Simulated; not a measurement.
**MoP (P-6m2): coupling and resistivity by level of theory**

Aim: compare λ and ρ(T) of MoP (P-6m2) across functionals, potentials and cells. The first relaxation steps of the session are not shown, so no cell shown is the starting entry, unless a step says so.

Program: an electronic-structure code. Level of theory: DFT PBE, scalar-relativistic, plane waves, PAW, in the first sound run; inputs show where later runs differ. Results are calculated unless marked as measured.

**Measured values to reproduce.**

“Extremely high conductivity observed in the triple point topological metal MoP” (2019, pmc:6554310) reports for MoP, by specific heat (single crystal grown by chemical vapor transport): Sommerfeld coefficient γ (electronic specific heat coefficient) 2.37 mJ/(mol K²).

**1. The cell after earlier relaxation steps**

The structure is hexagonal, space group P-6m2 (No. 187). Conventional cell: a = 3.241 Å, b = 3.241 Å, c = 3.194 Å, α = 90.00°, β = 90.00°, γ = 120.00°. Nearest to Mo lie 6 P at 2.46 Å. P has 6 Mo at 2.46 Å nearest. Farther neighbours are not listed.

**2. Relaxing tightly for phonons**

Residual forces and stress shift phonon frequencies, so the cell is relaxed again, with tight thresholds and the mesh and smearing of this input. Earlier relaxation steps are not shown.

Contents of input.yaml:

```yaml
crystal:
  lattice:
    - [3.2413437326, 0.0, 0.0]
    - [-1.6206718663, 2.8070860149, 0.0]
    - [0.0, 0.0, 3.1941816377]
  atoms:
    - { symbol: Mo, position: [0.0, 0.0, 0.0] }
    - { symbol: P, position: [0.3333333333, 0.6666666667, 0.5] }
kpoints:
  mp_grid: { grid: [12, 12, 10] }
hamiltonian:
  xc: pbe
scf:
  occupations: { method: methfessel_paxton, width: 0.2 }
output:
  forces: true
  stress: true
  eigenvalues: true
relax:
  adjacent_minimum: "off"
  f_tol: 0.001
  max_steps: 60
  cell: { stress_tol: 0.01 }
```

Command:

```sh
dft run input.yaml --threads 4 --pin off --max-ram 10240MiB --backend cpu --events-out ev --progress --plain --runs-dir out
```

Numbers of over 12 decimals in the logs are rounded to 6 here.

What it wrote:

```text
[the first part of the log is left out]
  E_hartree    = 359.782307
  E_xc         = -247.243227
  E_vxc        = -292.870137  (∫ρ·V_xc dr)
  E_paw        = -3770.779613  (= ΣΔE_a)
  E_vpaw       = -151.632988  (= ΣTr[D̂ρ^β])
  E_aug_tail   = 0.000053  (compensation charges beyond the density's cutoff)
  E_ewald      = -1712.815819
  E_smearing   = -0.000286  (= −TS)
  E_closure    = 0.000000  (closes the sum)
  Σ components = -5713.064883   (vs F -5713.064883, Δ=0.00e0)
--- Forces (eV/Å), atoms counted from 1 ---
  atom   1  Mo    -0.00000000    -0.00000000     0.00000000
  atom   2  P     -0.00000000    -0.00000000    -0.00000000
  max |Σ_I F_I| component: 2.31e-16 eV/Å
--- Stress (GPa, compression-positive) ---
        0.006767       0.000000       0.000000
        0.000000       0.006767      -0.000000
        0.000000      -0.000000       0.000353
  P = ⅓ Tr σ = 0.0046 GPa (0.046 kbar)
--- Band table (eV; the first three rows and the last of 114) ---
  k-point 0: bands = ["-44.1921", "-18.3336", "-18.1397", "-18.1397", "3.1661", "12.9098", "13.7208", "13.7208", "16.3397", "17.2810", "17.2810", "21.0788", "21.0788", "22.4816"]
  k-point 1: bands = ["-44.1903", "-18.3616", "-18.1373", "-18.1373", "3.3264", "12.7038", "13.7962", "13.7962", "16.2727", "16.8886", "16.8886", "21.3679", "21.3679", "22.6221"]
  k-point 2: bands = ["-44.1854", "-18.4343", "-18.1309", "-18.1309", "3.7846", "11.9771", "13.9993", "13.9993", "16.1462", "16.1462", "16.4485", "21.4572", "21.4572", "22.9925"]
  k-point 113: bands = ["-44.1400", "-18.5398", "-18.3384", "-18.3108", "6.2298", "10.2176", "11.3432", "13.7929", "15.7303", "18.5375", "20.2137", "21.1364", "21.2529", "21.8922"]
--- Relaxed structure (2 steps of the walk, 2 accepted, 1 SCFs on fresh bases) ---
  F+E_penalty+E_count = -5713.06488349 eV   max|allowed force component| = 1.041e-17 eV/Å   (the final SCF, on the basis selected at the relaxed cell)
  cell:  # Å, volume = 29.0602 Å³
    - [3.241187, 0, 0]
    - [-1.620594, 2.806950, 0]
    - [0, 0, 3.194183]
  atoms:
    - { symbol: Mo, position: [0, -3.700743415524895e-17, 0] }
    - { symbol: P, position: [0.333333, 0.666667, 0.5] }
```

Wall time 3.8 s (4 threads of Arm Neoverse V2, shared host); peak memory 0.37 GiB.

Little changed from the start: no atom moved by 0.005 Å and no cell edge by 0.1 %.

This step gave:

* pressure: 0.004629 GPa
* volume per atom: 14.53 Å³
* metallic on mesh: yes
* gap on the k-mesh: 0 eV

The largest force is now zero by symmetry and the largest stress component 0.0068 GPa.

**3. Relaxing tightly for phonons (LDA, PAW)**

The cell is relaxed at this level, with tight thresholds.

This step: DFT LDA, scalar-relativistic, plane waves, PAW.

Edit input.yaml of step 2 so:

```diff
@@ -11,3 +11,3 @@
 hamiltonian:
-  xc: pbe
+  xc: lda
 scf:
```

Total energies of two functionals don't compare.

What it wrote:

```text
[the first part of the log is left out]
  E_xc         = -247.088099
  E_vxc        = -294.092947  (∫ρ·V_xc dr)
  E_paw        = -3629.927042  (= ΣΔE_a)
  E_vpaw       = -156.222208  (= ΣTr[D̂ρ^β])
  E_aug_tail   = 0.000032  (compensation charges beyond the density's cutoff)
  E_ewald      = -1737.727223
  E_core_change = 0.590168  (= ΣΔE_core)
  E_smearing   = -0.000135  (= −TS)
  E_closure    = -0.000000  (closes the sum)
  Σ components = -5570.383248   (vs F -5570.383248, Δ=0.00e0)
[...]
--- Stress (GPa, compression-positive) ---
       -0.000012       0.000000       0.000000
        0.000000      -0.000012      -0.000000
        0.000000      -0.000000       0.000001
  P = ⅓ Tr σ = -0.0000 GPa (-0.000 kbar)
--- Band table (eV; the first three rows and the last of 114) ---
[...]
--- Relaxed structure (6 steps of the walk, 6 accepted, 2 SCFs on fresh bases) ---
[...]
cell:  # Å, volume = 27.8346 Å³
    - [3.191318, 0, 1.64576847095958e-18]
    - [-1.595659, 2.763762, -8.228842354797922e-19]
    - [1.6218222636824596e-18, 0, 3.155831]
  atoms:
    - { symbol: Mo, position: [0, -3.700743415524894e-17, 0] }
    - { symbol: P, position: [0.333333, 0.666667, 0.5] }
```

It took 8.5 s on 4 threads; peak memory 0.38 GiB.

The steps of the relaxation:

```
step  energy less that of the first step (eV)  largest force component (eV/Å)  pressure (GPa)  volume (Å³)
   1                                   0.0000                          0.0000           -9.73        29.06
   2                                  -0.0320                          0.0000            3.57        27.40
   3                                  -0.0384                          0.0000           -0.07        27.86
   4                                  -0.0387                          0.0000           -0.03        27.84
   5                                  -0.0387                          0.0000            0.00        27.84
   6                                  -0.0384                          0.0000           -0.01        27.84
   7                                  -0.0384                          0.0000            0.00        27.83
   8                                  -0.0384                          0.0000            0.00        27.83
```

The log counts 2 steps on a newly chosen plane-wave basis, not all of them marked here; energy and pressure can jump at such steps.

```
conventional cell, symmetrised  before  after  change
                         a (Å)   3.241  3.191  -1.5 %
                         b (Å)   3.241  3.191  -1.5 %
                         c (Å)   3.194  3.156  -1.2 %
              volume (Å³/atom)   14.53  13.92  -4.2 %
```

Final coordinates:

```cif
data_structure
_symmetry_space_group_name_H-M 'P 1'
_symmetry_Int_Tables_number 1
_cell_length_a 3.1913
_cell_length_b 3.1913
_cell_length_c 3.1558
_cell_angle_alpha 90.000
_cell_angle_beta 90.000
_cell_angle_gamma 120.000
_cell_volume 27.83
loop_
_atom_site_label
_atom_site_type_symbol
_atom_site_fract_x
_atom_site_fract_y
_atom_site_fract_z
_atom_site_occupancy
Mo1 Mo 0.00000 0.00000 0.00000 1
P2 P 0.33333 0.66667 0.50000 1
```

Numbers from this step:

```
pressure        : -7.52e-6 GPa
volume per atom : 13.92 Å³
```

The largest force is now zero by symmetry and the largest stress component 1.2e-5 GPa, small enough for phonons.

**4. Coupling and resistivity: LDA at its own relaxed cell**

The functional sets the lattice constant, the bands and the force constants.

Contents of input.yaml:

```yaml
crystal:
  lattice:
    - [3.1913180443, 0.0, 0.0]
    - [-1.5956590221, 2.7637624979, 0.0]
    - [0.0, 0.0, 3.1558309862]
  atoms:
    - { symbol: Mo, position: [0.0, 0.0, 0.0] }
    - { symbol: P, position: [0.3333333333, 0.6666666667, 0.5] }
kpoints:
  mp_grid: { grid: [9, 9, 8] }
hamiltonian:
  xc: lda
scf:
  occupations: { method: methfessel_paxton, width: 0.2 }
output:
  eigenvalues: true
phonons:
  method: dfpt
  qmesh: [3, 3, 2]
  temperatures: { t_max: 1000, t_step: 50 }
  qpath:
    path:
      - [[0.0, 0.0, 0.0], [0.5, 0.0, 0.0], [0.33333333, 0.33333333, 0.0], [0.0, 0.0, 0.0], [0.0, 0.0, 0.5], [0.5, 0.0, 0.5], [0.33333333, 0.33333333, 0.5], [0.0, 0.0, 0.5]]
      - [[0.5, 0.0, 0.5], [0.5, 0.0, 0.0]]
      - [[0.33333333, 0.33333333, 0.5], [0.33333333, 0.33333333, 0.0]]
    npoints: 10
  electrical_resistivity:
    mesh: [12, 12, 12]
    temperatures: [20.0, 50.0, 80.0, 100.0, 150.0, 200.0, 273.0, 300.0, 400.0, 500.0, 600.0, 800.0]
  superconductivity: { mesh: [12, 12, 12], eliashberg_equations: false }
```

What it wrote:

```text
[...]
Crystal: 2 atoms, lattice volume = 27.835 Å³
Basis set: ecut = 420 eV, 551 PW (Γ), exchange–correlation on 48×48×48 points (8 copies of the dense FFT grid, shifted against one another)
Bands: 14, of which v1, the nominal top of the filled ones, is band 10 counted from 1 (9 counted from 0)
Symmetry: 12 space group operations
k-points: 60 of 648 (time reversal used)
[...]
SCF iter   1: F=—  HF=-5570.384462 eV  |F-HF|=—  |Δ(HF+E_count)|=         —  Δρ=8.88e-3  dr2=8.28e-3  ethr=1.77e-3  ⟨swp⟩=5.0  Hψ=4829  notcnv=0
[...]
SCF iter   8: F=-5570.383328 eV  HF=-5570.383328 eV  |F-HF|=1.82e-12  |Δ(HF+E_count)|=  6.00e-11  S|Δr|=    0.00e0  Δρ=1.01e-7  dr2=1.77e-12  ethr=1.00e-12  ⟨swp⟩=5.1  Hψ=4097  notcnv=0
SCF 1 converged in 8 iterations: F = -5570.383328 eV  dr2 = 1.77e-12
[...]
phonons: the bands overlap, so this run is a metal and interpolates without the dipole-dipole term. If the crystal is really an insulator or semiconductor, its LO-TO splitting is missing
NSCF: frozen V_eff on 60 k-points
[...]
DFPT response loops at q = (0, 0, 0) (fractional): preconditioner auto → Kerker (q_TF=auto, 2.560 Å⁻¹) (partly filled bands, converged f_vac=0.000); β = 1.00, the filter's whole step (`scf.mixing.beta` (0.50) is not read by the response loops under this deck's `scf.mixing.preconditioner`; to damp them name `kerker` or `kerker_dos`, under which they read `scf.mixing.beta`, and type it under 1.00, their step now; both keys bind the ground state too); Broyden in place of MSR1
[...]
SCF iter   1: F=—  HF=-5570.384462 eV  |F-HF|=—  |Δ(HF+E_count)|=         —  Δρ=8.88e-3  dr2=8.28e-3  ethr=1.77e-3  ⟨swp⟩=5.0  Hψ=4829  notcnv=0
[...]
SCF iter   8: F=-5570.383328 eV  HF=-5570.383328 eV  |F-HF|=0.00e0  |Δ(HF+E_count)|=  6.00e-11  S|Δr|=    0.00e0  Δρ=1.00e-7  dr2=1.75e-12  ethr=1.00e-12  ⟨swp⟩=1.6  Hψ=2441  notcnv=0
SCF 2 converged in 8 iterations: F = -5570.383328 eV  dr2 = 1.75e-12
[...]
SCF converged after 8 iterations
Stability not checked: this state was not tested for a lower state beside it, because cold or Methfessel-Paxton smearing, or corrected tetrahedra, fill the levels in a way that the test cannot read (fill_not_monotonic; see scf.lower_state_search)
Free energy (F): -5570.383328 eV
[...]
Internal energy: -5570.380225 eV  (E = F + TS)
E sigma→0 (E₀):  -5570.382552 eV
Entropy (-TS):   -0.003104 eV (-1.552 meV/atom)
Fermi energy:    17.656967 eV
[...]
--- Band table (eV; the first three rows and the last of 60) ---
  k-point 0: bands = [... 6 lower, 14.2312, 14.2312, 17.0029, 17.9463, 17.9463, 21.9122, 21.9122, 23.2468]
  k-point 1: bands = [... 6 lower, 14.3523, 14.3523, 16.9084, 17.3370, 17.3370, 22.3304, 22.3304, 23.4495]
  k-point 2: bands = [... 6 lower, 14.6551, 14.6551, 16.3747, 16.3747, 17.3333, 22.0507, 22.0507, 23.9946]
  k-point 59: bands = [... 6 lower, 11.8497, 14.4298, 16.2618, 19.2393, 21.1685, 21.9836, 22.0639, 22.7736]
--- Phonons (Γ-DFPT): 4 representative perturbations + reference (Σ response iterations 15) ---
  ASR residual: 7.546e-5 → 0.000e0 eV/Å²; symmetrization residual: 1.164e-7 eV/Å²
  ASR residual per site (eV/Å²): 7.55e-5 1.27e-5
  Γ frequencies (cm⁻¹): 0.00 0.00 0.00 414.14 415.71 415.71
--- Phonons (arbitrary-q DFPT): 6 irreducible q on the 3×3×2 mesh ---
  q = [0.0000, 0.0000, 0.0000] (star 1, of the zone-centre solve; hermiticity 1.56e-8, symmetrization 2.90e-11): -0.00 0.00 0.00 414.14 415.71 415.71
  q = [0.0000, 0.0000, -0.5000] (star 1, 4 solved perturbations in 370 linear systems a pass and spin channel, the states on 125 of 648 k-point pairs; hermiticity 1.09e-9, symmetrization 5.44e-10): 204.47 204.47 293.81 309.03 309.03 451.40
  q = [0.0000, 0.3333, 0.0000] (star 6, 6 solved perturbations on 225 of 648 k-point pairs; hermiticity 1.05e-8, symmetrization 2.34e-10): 117.08 175.87 217.71 376.09 395.31 445.64
[...]
sum rule: each row above includes the acoustic sum rule's correction from the zone centre's row sums; it moved no ω² by more than (0.46 cm⁻¹)²
  mesh force constants: q→R imaginary residual 0.00e0; ASR residual 7.546e-5 → 0.000e0 eV/Å²; symmetrization residual 1.066e-14 eV/Å²
  interpolated dispersion: 93 rows × 6 modes
  density of states and harmonic sums: on the 24×24×20 q-mesh, interpolated from the force constants of a 3×3×2 supercell (no non-analytic term)
  largest difference from the sums on the solved wave vectors: F 2.90e-2 eV, S 4.34e-5 and C_V 1.43e-5 eV/K
  zero-point energy: 0.108905 eV/cell   skipped modes (ω ≤ 0): 3   left out of the sums: 4.34e-5 of the cell's modes: C_V's classical limit lies that fraction below 3 k_B per atom; for a crystal, a wire or a layer, F and S can be off by more, and a phonons.interpolated_qmesh denser along its periods is the remedy for the sampling
--- Electrical resistivity: potentials and phonons of a 3×3×2 supercell ---
  scattering by harmonic phonons alone, with no dipole-dipole term; scattering by other electrons, impurities, surfaces and spin disorder is left out, and so is spin–orbit coupling
  the resistivity is that of a variational response, whose dependence on the energy is improved iteratively
  at the Fermi level of each mesh (of a tensor a third of its trace):
           mesh   spin    states/(eV spin)  plasma energy (eV)         λ      λ_tr    ħω_log (meV)
       12×12×12                     0.3702              5.5970    0.2657    0.3109          28.402
          6×6×6                     0.3589              5.1106    0.2335    0.2914          28.276
          3×3×3                     0.6342              5.1696    0.3331    0.4315          29.609
  resistivity on the deck's mesh, µΩ·cm:
     T (K)       trace/3  mesh converged            xx            yy            zz    lowest order   relaxation time
     20.00     5.5846e-4              no     5.1934e-4     5.1934e-4     6.3670e-4       1.2858e-3         1.2912e-3
     50.00     1.2813e-1              no     1.4342e-1     1.4342e-1     9.7542e-2       2.3095e-1         1.3820e-1
     80.00     7.5548e-1              no     8.6700e-1     8.6699e-1     5.3245e-1        1.0702e0         7.5308e-1
    100.00      1.4303e0              no      1.6444e0      1.6444e0      1.0023e0        1.8385e0          1.3926e0
    150.00      3.5561e0              no      4.0619e0      4.0618e0      2.5445e0        4.0529e0          3.3902e0
    200.00      5.8792e0              no      6.6649e0      6.6649e0      4.3077e0        6.3881e0          5.5829e0
    273.00      9.2429e0              no      1.0403e1      1.0403e1      6.9221e0        9.7728e0          8.7725e0
    300.00      1.0459e1              no      1.1751e1      1.1751e1      7.8756e0        1.1005e1          9.9275e0
    400.00      1.4853e1              no      1.6608e1      1.6608e1      1.1344e1        1.5485e1          1.4105e1
    500.00      1.9123e1              no      2.1310e1      2.1310e1      1.4748e1        1.9871e1          1.8166e1
    600.00      2.3317e1              no      2.5910e1      2.5910e1      1.8130e1        2.4200e1          2.2157e1
    800.00      3.1587e1              no      3.4909e1      3.4909e1      2.4944e1        3.2762e1          3.0031e1
  mean free path at 20 K (of a tensor a third of its trace): 256875 nm by what each carries, 207744 by the Fermi surface alone
  Hall coefficient in a weak field at 20 K (a third of the trace): -2.003e-11 m³/C (how far it moves between the two finest meshes is not known); by each state's relaxation time: -8.566e-11 m³/C; by a constant relaxation time: -3.812e-11 m³/C
[...]
the resistivity times a path that all electrons share, by the Fermi surface of the deck's mesh alone (a third of the trace): 1.133e-15 Ω·m²
  not converged in the mesh (λ; λ_tr; the resistivity at 20 K by 33.14 %; the resistivity at 50 K by 47.78 %; the resistivity at 80 K by 61.63 %; the resistivity at 100 K by 63.77 %; the resistivity at 150 K by 64.73 %; the resistivity at 200 K by 65.54 %; the resistivity at 273 K by 67.24 %; the resistivity at 300 K by 67.80 %; the resistivity at 400 K by 70.04 %; the resistivity at 500 K by 70.54 %; the resistivity [...]
  vibrations of 18 cells: unjudged by the run; compare a larger repeat
  the changes of the potential over all sites missed a rigid shift's by 0.00 % (the site terms' by 0.03 %)
  between the force constants' wavevectors the phonons are obtained by Fourier interpolation alone: along a vector of fewer than three repeats the shortest translation of the supercell is 6.312 Å, and under 7.500 Å the phonon self-energy is left out by default: enlarge phonons.supercell (under dfpt, phonons.qmesh)
--- Superconductivity: potentials and phonons of a 3×3×2 supercell ---
  pairing by harmonic phonons, in the closed forms alone; spin fluctuations are left out, and so is spin–orbit coupling
           mesh         λ    ħω_log (meV)  μ* declared at (meV)
       12×12×12    0.2657          28.402               33.548
          6×6×6    0.2335          28.276               33.204
          3×3×3    0.3331          29.609               34.325
  λ by the species' shares of the modes' patterns: Mo 0.1705, P 0.0952
  transition temperature on the deck's mesh (K), isotropic and anisotropic, restricted to the Fermi surface (FSR) and over the full bandwidth (FBW), and the last with the density of states resolved in a narrower window:
        μ*   McMillan   Allen–Dynes      iso. FSR      iso. FBW    aniso. FSR    aniso. FBW  narrow window
      0.08      0.133         0.134             -             -             -             -              -
      0.10      0.040         0.041             -             -             -             -              -
      0.12      0.008         0.008             -             -             -             -              -
      0.13      0.003         0.003             -             -             -             -              -
      0.14      0.001         0.001             -             -             -             -              -
      0.16      0.000         0.000             -             -             -             -              -
      0.20      0.000         0.000             -             -             -             -              -
  not judged without the Eliashberg equations: between neighbouring meshes, the two finest first, λ moves by 12.12 % and 42.70 %
  vibrations of 18 cells: unjudged by the run; compare a larger repeat
[...]
```

The job ended after 56 s (4 threads; peak memory 0.54 GiB; 3.5 min of CPU time).

Reading the cycles: dr2 is the Hartree energy of the density residual (eV), the measure of convergence; HF is the Harris–Foulkes estimate of the energy, which meets the free energy F at convergence.

Numbers from this step:

```yaml
zero_point_energy: 0.1089 eV/cell
share_of_imaginary_modes_in_the_plain_interpolation_between_solved_wavevectors: 0
highest_frequency_solved_or_plainly_interpolated: 451.6 cm⁻¹
debye_temperature_second_moment: 579 K
resistivity_at_300_k: 10.46 μΩ cm, mean of the axes
coupling_constant_lambda: 0.2657
density_of_states_at_the_fermi_level: 0.3702 states/eV a spin and cell
log_mean_phonon_energy_omega_log: 28.4 meV
transport_coupling_constant_lambda_tr: 0.3061, 0.3061, 0.3207 (xx, yy, zz)
drude_plasma_energy: 5.223, 5.223, 6.279 eV (xx, yy, zz)
resistivity_times_mean_free_path: 12.58, 12.58, 8.829 × 10⁻¹⁶ Ω m² (xx, yy, zz)
second_moment_phonon_energy_omega: 33.55 meV
coupling_lambda_by_branch: 0.0924, 0.054, 0.0392, 0.0256, 0.0218, 0.0327 (branches by rank of frequency)
```

(Part 1 of 5 ends here.)

[Logs are printed without paths, hosts, clocks, repeated set-up lines and the standing remarks that a program may print on its own settings, such as how far it seeks lower states.]

[Hosts, paths, dates, database ids (printed as entryN), source tags and the programs' standing remarks are cut or masked in the printed files.]
